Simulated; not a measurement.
# Where As_O-Ir_Al puts its levels in the gap of Al2O3 (R-3c)

Aim: at which Fermi levels does As_O-Ir_Al in Al2O3 (R-3c) change its charge? The model is a cell of 80 host atoms with 1 O and 1 Al taken out and 1 As and 1 Ir put in.

Program: an electronic-structure code. Level of theory: place-levels on PBEsol runs: charge-transition levels and formation energies with image-charge correction and potential alignment at the atomic sites; PAW set soft_1. Results are calculated unless marked as measured.

Experimental background.

For Al2O3, alpha (corundum) (high-purity reference sample), “Multi-petahertz electron interference in Cr:Al2O3 solid-state material” (2018, pmc:5906618) quotes earlier work: band gap (optical band gap of host from absorption) 8.7 eV [literature value quoted for a high-purity sample; optical absorption edge, temperature …].

### Step 1. Set-up

The cell holds 80 atoms: 31 Al, 1 Ir, 47 O and 1 As. Cell: a = 10.278 Å, b = 10.278 Å, c = 10.278 Å, α = 55.3°, β = 55.3°, γ = 55.3°. It derives from Al2O3 (space group R-3c). Nearest the centre at fractional (0.526, 0.352, 0.449): Ir2 at 0.93 Å, As49 at 0.93 Å, O18 at 2.13 Å, O47 at 2.19 Å, Al53 at 2.24 Å, O20 at 2.24 Å, O26 at 2.24 Å, Al41 at 2.47 Å.

The host's dielectric constants go in as inputs: (3.29, 3.29, 3.26) for the electrons alone, (9.66, 9.66, 11.75) with the ions, from a response run on this crystal (DFPT, PBEsol) at that run's own cell.

The cell's shortest repeat is 9.5 Å.

### Step 2. Charge states

A transition level is the Fermi level at which two charge states cost the same, so each charge needs its own total energy, at its own relaxed structure.

Each atom starts 0.05 Å or so off its site in a random direction. Forces are taken at one point at (¼, ¼, ¼). The cell holds 1 electron more than the neutral one, with a uniform background that keeps it neutral on the whole.

The sampling was tested on the host first: at the k-points planned (1x1x1 shifted 0.25 0.25 0.25) its energy lies 0.004 eV an atom from the dense-mesh value, under the bound of 0.02 eV set for this test; that bounds the host's error, not the defect's.

One of the inputs; charge, spin and start change from state to state.

Contents of qm1.relax/input.yaml:

```yaml
crystal:
  lattice:
    - [4.77330533, 2.75586912, 8.67524507]
    - [-4.77330533, 2.75586912, 8.67524507]
    - [0.0, -5.51173823, 8.67524507]
  atoms:
    - { symbol: Al, position: [0.3239766, 0.3239766, 0.3239766] }
    - { symbol: Ir, position: [0.4260234, 0.4260234, 0.4260234] }
[... 8 atom lines left out ...]
    - { symbol: Al, position: [0.3239766, 0.3239766, 0.8239766] }
[... 4 atom lines left out ...]
    - { symbol: O, position: [0.47208415, 0.125, 0.77791585] }
[... 1 atom line left out ...]
    - { symbol: O, position: [0.375, 0.22208415, 0.52791585] }
[... 1 atom line left out ...]
    - { symbol: O, position: [0.27791585, 0.47208415, 0.625] }
[... 4 atom lines left out ...]
    - { symbol: O, position: [0.22208415, 0.52791585, 0.375] }
    - { symbol: O, position: [0.47208415, 0.625, 0.27791585] }
[... 14 atom lines left out ...]
    - { symbol: Al, position: [0.8239766, 0.3239766, 0.3239766] }
[... 2 atom lines left out ...]
    - { symbol: Al, position: [0.6760234, 0.1760234, 0.1760234] }
    - { symbol: O, position: [0.72208415, 0.02791585, 0.375] }
[... 1 atom line left out ...]
    - { symbol: O, position: [0.52791585, 0.375, 0.22208415] }
[... 1 atom line left out ...]
    - { symbol: As, position: [0.625, 0.27791585, 0.47208415] }
    - { symbol: O, position: [0.77791585, 0.47208415, 0.125] }
[... 2 atom lines left out ...]
    - { symbol: Al, position: [0.5739766, 0.0739766, 0.5739766] }
    - { symbol: Al, position: [0.6760234, 0.1760234, 0.6760234] }
[... 2 atom lines left out ...]
    - { symbol: O, position: [0.52791585, 0.375, 0.72208415] }
[... 5 atom lines left out ...]
    - { symbol: Al, position: [0.5739766, 0.5739766, 0.0739766] }
[... 1 atom line left out ...]
    - { symbol: O, position: [0.72208415, 0.52791585, 0.375] }
[... 14 atom lines left out ...]
    - { symbol: O, position: [0.77791585, 0.97208415, 0.625] }
  host:
    repeats: [2, 2, 2]
    atoms:
      - { symbol: Al, position: [0.6479532, 0.6479532, 0.6479532] }
      - { symbol: Al, position: [0.8520468, 0.8520468, 0.8520468] }
      # ... 8 more atoms of the perfect host
total_charge: -1
basis:
  ecutwfc: 420
  xc_grid: 2
hamiltonian:
  xc: pbesol
  pseudopotentials: { kind: paw, paw: { folder: soft_1 }, xc_functional: pbe }
kpoints:
  mp_grid: { grid: [1, 1, 1], shift: [0.25, 0.25, 0.25] }
scf:
  occupations: { method: fixed }
  max_iter: 60
output:
  forces: true
  charged_corrections:
    epsilon: [3.29, 3.29, 3.26]
    static_epsilon: [9.66, 9.66, 11.75]
    defect_position: [0.525512, 0.35197, 0.449054]
relax:
  f_tol: 0.02
  max_steps: 80
  random_displacement: { amplitude: 0.05, seed: 9813 }
checkpoint:
  write: "../qm1.relax.run"
  compress: false
  write_wavefunctions: true
  write_every: 100000
```

Run with:

```bash
dft run input.yaml --threads 4 --pin off --max-ram 7536MiB --backend cpu --events-out ev --progress --plain --runs-dir out
```

The relaxed structure is kept and the sampling changed to a 2×2×2 shifted mesh.

The run of this state that the levels use, under PBEsol:

Contents of qm1.point/input.yaml:

```yaml
crystal:
  checkpoint: "../qm1.relax.run"
  host: checkpoint
total_charge: -1
basis:
  ecutwfc: 420
  xc_grid: 2
hamiltonian:
  xc: pbesol
  pseudopotentials: { kind: paw, paw: { folder: soft_1 }, xc_functional: pbe }
kpoints:
  mp_grid: { grid: [2, 2, 2], shift: [0.5, 0.5, 0.5] }
scf:
  occupations: { method: fermi_dirac, width: 0.01 }
  max_iter: 60
output:
  forces: true
  eigenvalues: true
  charged_corrections:
    epsilon: [3.29, 3.29, 3.26]
    static_epsilon: [9.66, 9.66, 11.75]
    defect_position: [0.525512, 0.35197, 0.449054]
  eigenstates: { localisation: true }
  populations: true
  band_densities: [{ bands: [v1, v1] }, { bands: [c1, c1] }]
  write_density: true
  write_potential: true
  volumetric_format: npy
  elf: true
checkpoint:
  read: "../qm1.relax.run"
  write: "../qm1.point.run"
  compress: false
  write_wavefunctions: false
  write_every: 100000
```

Relaxations under PBEsol at one point at (¼, ¼, ¼); times on 4 threads of Arm Neoverse V2, shared host:

```tsv
charge	moment (μB)	occupations	outcome	steps	largest displacement against the far atoms (Å)	time
−1	0	fixed	converged	8	0.45	57 s
0	1	fixed	converged	10	0.53	2.4 min
+1	0	fixed	converged	16	1.03	1.9 min
```

Single points under PBEsol at a 2×2×2 shifted mesh; times on 4 threads of Arm Neoverse V2, shared host:

```tsv
charge	moment (μB)	occupations	outcome	time
−1	0	fermi-dirac	converged	60 s
0	1	fermi-dirac	converged	1.9 min
+1	0	fermi-dirac	converged	56 s
```

Distances (Å) from the ideal centre to the nearest atoms after relaxation with PBEsol:

```tsv
charge	moment (μB)	1.	2.	3.	4.	5.	6.
−1	0	As 0.96	Ir 1.23	O 2.27	O 2.37	Al 2.37	O 2.38
0	1	As 0.99	Ir 1.18	O 2.26	Al 2.36	O 2.36	O 2.37
+1	0	Ir 1.02	As 1.26	O 2.22	Al 2.30	O 2.33	O 2.36
```

### Step 3. Placing the levels, PBEsol

A charged cell interacts with its images and the background, and its potential has another zero than the host's. place-levels removes the first by a point-charge model, screened by the static dielectric constant since the ions have relaxed around the charge, and the second by comparing potentials at atoms far from the defect.

The host is a run of the defect-free crystal in the same cutoffs, grids and k-points, so that basis and sampling errors cancel in part in the differences. The host is run in a cell of 10 atoms on a matching mesh. Its band edges are searched through the zone by a band path, so the gap is smaller than, or equal to, that on the mesh. Chemical potentials are energies per atom of O (O2 molecule), As (grey arsenic (A7)), Al (fcc) and Ir (fcc), run with the same functional and cutoff.

Contents of levels.point.yaml:

```yaml
host:
  run: host.point.run
states: [qm1.point.run, q0_M1.point.run, qp1.point.run]
geometry_from:
  qm1.point.run: qm1.relax.run
  q0_M1.point.run: q0_M1.relax.run
  qp1.point.run: qp1.relax.run
  host.point.run: host.relax.run
chemical_potentials:
  O:
    energy: -558.291301
    dataset: <sha256 of the dataset>
  As:
    energy: -4813.029612
    dataset: "<sha256 of the dataset>"
  Al:
    energy: -524.554572
    dataset: <sha256 of the dataset>
  Ir:
    energy: -11800.445807
    dataset: <sha256 of the dataset>
epsilon: [3.29, 3.29, 3.26]
static_epsilon: [9.66, 9.66, 11.75]
vertical:
  - { from: qm1.point.run, to: qm1.point_neutral.run }
  - { from: qp1.point.run, to: qp1.point_neutral.run }
```

Run with:

```bash
dft place-levels levels.point.yaml -- --threads 4 --pin off --max-ram 7536MiB
```

Numbers of over 12 decimals in the logs are rounded to 6 here.

What it wrote:

```text
[... repeated set-up lines and file paths are left out, and long positions are rounded to six places ...]
(+1/0) 3.574 eV above the valence edge, 2.464 eV under the conduction edge
(0/-1) 3.802 eV above the valence edge, 2.236 eV under the conduction edge
formation energy of charge +1: +14.458 eV with the Fermi level at the valence edge
formation energy of charge 0: +18.033 eV with the Fermi level at the valence edge
formation energy of charge -1: +21.835 eV with the Fermi level at the valence edge
vertical -1 to 0: no energy, since no alignment is typed
  the change from vertical[0].from (qm1.point.run) to vertical[0].to (qm1.point_neutral.run): by its potential at epsilon [3.29, 3.29, 3.26] it stands at 0.612 0.309 0.450, with an rms radius of about 2.0 Å (1.3 1.2 0.8 Å across the planes of the cell's [...]
vertical +1 to 0: no energy, since no alignment is typed
  the change from vertical[1].from (qp1.point.run) to vertical[1].to (qp1.point_neutral.run): by its potential at epsilon [3.29, 3.29, 3.26] it stands at 0.645 0.341 0.438, with an rms radius of about 2.1 Å (1.2 1.5 0.8 Å across the planes of the cell's [...]
  edges by pbesol, gap 6.038 eV; the host is sampled to repeats of 19.09 Å
  the defect's cells are sampled to repeats of 19.09 Å, like sampling
  charge +1: -59354.8399 eV with its correction of +0.811 eV, at epsilon [9.66, 9.66, 11.75], aligned at sites: +0.5821 eV, mean over 28 atomic sites at or beyond 4.77 Å from the defect at [0.5255, 0.3520, 0.4491], with +0.000000 for the charge's moments and [...]
  charge 0: +0.000 eV for its dipole among its images, +0.000 omitted
  charge -1: -59332.4527 eV with its correction of -0.411 eV, at epsilon [9.66, 9.66, 11.75], aligned at sites: +0.6403 eV, mean over 28 atomic sites at or beyond 4.77 Å from the defect at [0.5255, 0.3520, 0.4491], with +0.000000 for the charge's moments and [...]
  of states[2] (qp1.point.run): it parts from the run at its places by a charge that spreads by about 1.5 Å along one vector (1.4 Å or more is wide), by its potential at epsilon [3.29, 3.29, 3.26], taken for that of held ions (one typed too small widens it), [...]
  of states[1] (q0_M1.point.run): its displacements don't fall off away from the defect: farther atoms stand 0.038 Å off the host's places. [...]
  of states[0] (qm1.point.run): its displacements don't fall off away from the defect: farther atoms stand 0.04 Å off the host's places. [...]
  of vertical[0].from (qm1.point.run): its displacements don't fall off away from the defect: farther atoms stand 0.04 Å off the host's places. [...]
  of vertical[0].to (qm1.point_neutral.run): its displacements don't fall off away from the defect: farther atoms stand 0.04 Å off the host's places. [...]
  of vertical[1].from (qp1.point.run): its displacements don't fall off away from the defect: farther atoms stand 0.057 Å off the host's places. [...]
  of vertical[1].to (qp1.point_neutral.run): its displacements don't fall off away from the defect: farther atoms stand 0.057 Å off the host's places. [...]
```

Elapsed: 0.28 s, on 4 threads of Arm Neoverse V2, shared host.

Levels between the charges placed, in eV above the valence top:

```tsv
	gap (eV)	(+1/0)	(0/−1)
PBEsol	6.04	3.57	3.80
```

Corrections by state:

```tsv
charge	moment (μB)	image terms and alignment (eV)	band filling (eV)	ε used	over the lowest of its charge, as the program ranks them, band filling apart (eV)
+1	0.0	0.811	-	principal values (9.66, 9.66, 11.75)	0.000
0	1.0	0.000	-	-	0.000
−1	0.0	-0.411	-	principal values (9.66, 9.66, 11.75)	0.000
```

The charged structures listed were also run neutral, and place-levels reads from each pair, by the potential or the spins, how wide the charge is by which they differ; that can be the carrier of either run.

```tsv
charge	rms radius (Å)	spread where it is widest against the cell (Å)	wide from (Å)	reading
+1	2.1	1.47	1.36	wide
−1	2.0	1.32	1.36	narrow
```

The neutral runs of these pairs need not share the spin of the lowest neutral state, and very wide values only mean spread over the cell.

From the program's caveats on the states, each cut to its opening words:

- charge +1: it parts from the run at its places by a charge that spreads by about 1.5 Å along one vector (1.4 Å or more is wide), by its potential at epsilon [3.29, 3.29, [...]
- charge +1: its displacements don't fall off away from the defect: farther atoms stand 0.057 Å off the host's places
- charge 0 (1 μB): its displacements don't fall off away from the defect: farther atoms stand 0.038 Å off the host's places
- charge −1: its displacements don't fall off away from the defect: farther atoms stand 0.04 Å off the host's places

The host's formation energy from the elements is -3.093 eV per atom; it sets how far the chemical potentials can move.

Limit set by the element alone; other compounds of these elements are not counted. Chemical potentials from the elements' reference states: Al 0.00 eV, O -5.15 eV, As 0.00 eV, Ir 0.00 eV. Formation energies (Al-rich), with the Fermi level at the valence top and at the conduction bottom (gap 6.04 eV):

```tsv
charge	at valence top (eV)	at conduction bottom (eV)	correction included (eV)
+1	9.30	15.34	0.81
0	12.88	12.88	0.00
−1	16.68	10.64	-0.41
```

| Fermi level (eV) | lowest formation energy (eV) |
| --- | --- |
| 0.00 | 9.30 |
| 0.55 | 9.85 |
| 1.10 | 10.40 |
| 1.65 | 10.95 |
| 2.19 | 11.50 |
| 2.74 | 12.05 |
| 3.30 | 12.60 |
| 3.84 | 12.84 |
| 4.39 | 12.29 |
| 4.94 | 11.74 |
| 5.49 | 11.19 |
| 6.04 | 10.64 |

Limit set by the element alone; other compounds of these elements are not counted. Chemical potentials from the elements' reference states: O 0.00 eV, Al -7.73 eV, As 0.00 eV, Ir 0.00 eV. Formation energy by charge state (O-rich; gap 6.04 eV):

```tsv
charge	at valence top (eV)	at conduction bottom (eV)	correction included (eV)
+1	6.73	12.76	0.81
0	10.30	10.30	0.00
−1	14.10	8.06	-0.41
```

(Fermi level (eV), lowest formation energy (eV)): (0.00, 6.73), (0.55, 7.27), (1.10, 7.82), (1.65, 8.37), (2.19, 8.92), (2.74, 9.47), (3.30, 10.02), (3.84, 10.26), (4.39, 9.71), (4.94, 9.16), (5.49, 8.61), (6.04, 8.06)

### Step 4. Effect of the sampling

The relaxations' own energies give the levels at their sampling, for comparison.

Contents of levels.relax_mesh.yaml:

```yaml
host:
  run: host.relax.run
states: [qm1.relax.run, q0_M1.relax.run, qp1.relax.run]
chemical_potentials:
  O:
    energy: -558.291301
    dataset: <sha256 of the dataset>
  As:
    energy: -4813.029612
    dataset: "<sha256 of the dataset>"
  Al:
    energy: -524.554572
    dataset: <sha256 of the dataset>
  Ir:
    energy: -11800.445807
    dataset: <sha256 of the dataset>
```

Run with:

```bash
dft place-levels levels.relax_mesh.yaml -- --threads 4 --pin off --max-ram 7536MiB
```

What it wrote:

```text
(+1/0) 3.588 eV above the valence edge, 2.448 eV under the conduction edge
(0/-1) 3.797 eV above the valence edge, 2.239 eV under the conduction edge
formation energy of charge +1: +14.423 eV with the Fermi level at the valence edge
formation energy of charge 0: +18.011 eV with the Fermi level at the valence edge
formation energy of charge -1: +21.808 eV with the Fermi level at the valence edge
  edges by pbesol, gap 6.036 eV; the host is sampled to repeats of 9.55 Å
[... the lines on each state left out ...]
```

It took 0.09 s on 4 threads.

Levels between neighbouring charges, in eV above the valence top:

```tsv
	gap (eV)	(+1/0)	(0/−1)
one point at (¼, ¼, ¼)	6.04	3.59	3.80
a 2×2×2 shifted mesh	6.04	3.57	3.80
```

Going from one point at (¼, ¼, ¼) to a 2×2×2 shifted mesh moves the levels that carry no band-filling term by up to 0.01 eV and formation energies against the elements by up to 0.04 eV.

### Step 5. What came out

```
gap of the host                                                          : 6.04 eV (PBEsol)
level (plus 1/0)                                                         : 3.57 eV above the valence top
level (0/minus 1)                                                        : 3.80 eV above the valence top
lowest of the charges placed, just above the valence top (0.02 eV)       : +1
lowest of the charges placed, just below the conduction bottom (0.02 eV) : −1
lowest formation energy at mid-gap of the charges run, Al-rich           : 12.32 eV
lowest formation energy at mid-gap of the charges run, O-rich            : 9.75 eV
```

In words: Of the charges placed (−1, 0 and +1), the lowest changes at 3.57 eV (+1/0) and 3.80 eV (0/−1) above the valence top, in a gap of 6.04 eV. Charges above +1 and below −1 were not placed, so these runs say nothing of levels that involve them. States placed: +1 at 0 μB; 0 at 1 μB; −1 at 0 μB. Other spin states or structures, where not listed, weren't placed. As and Ir is taken at its element; compounds, which aren't counted here, bound the chemical potentials and would shift these formation energies. Going from one point at (¼, ¼, ¼) to a 2×2×2 shifted mesh moves the levels that carry no band-filling term by up to 0.01 eV and formation energies against the elements by up to 0.04 eV. Limits: PBEsol makes the gap too small and tends to spread out bound carriers; where a gas molecule sets a chemical potential or the host's formation energy, its binding is uncorrected; spin–orbit coupling, which can matter with heavy atoms, is left out.

Computed beside measured:

```
                                                                                                 quantity  measured           PBEsol
band gap (least gap of the host; the measured gap is an optical one, which needn't be the least gap) (eV)       8.7  6.04 (-2.66 eV)
```

Measured values from pmc:5906618 (2018).

Verdict: The band gap is off by -2.66 eV: a clear miss. Local and semilocal functionals usually give gaps below the measured ones. An optical gap can lie under the band gap by the exciton's binding. Zero-point and thermal motion shift the measured gap.

[Logs are printed without paths, hosts, clocks, repeated set-up lines and the standing remarks that a program may print on its own settings, such as how far it seeks lower states.]

[Hosts, paths, dates, database ids (printed as entryN), source tags and the programs' standing remarks are cut or masked in the printed files.]

[Where a table of states has a column of steps, it counts the stored structures, which are thinned; the runs took as many ionic steps or more.]

[A defect's name tells the site on which it was built; relaxed atoms can leave that site.]

[For some hosts the program warned that the k-mesh of the response run may be too coarse for force constants and the static dielectric constant; such warnings are not shown here.]
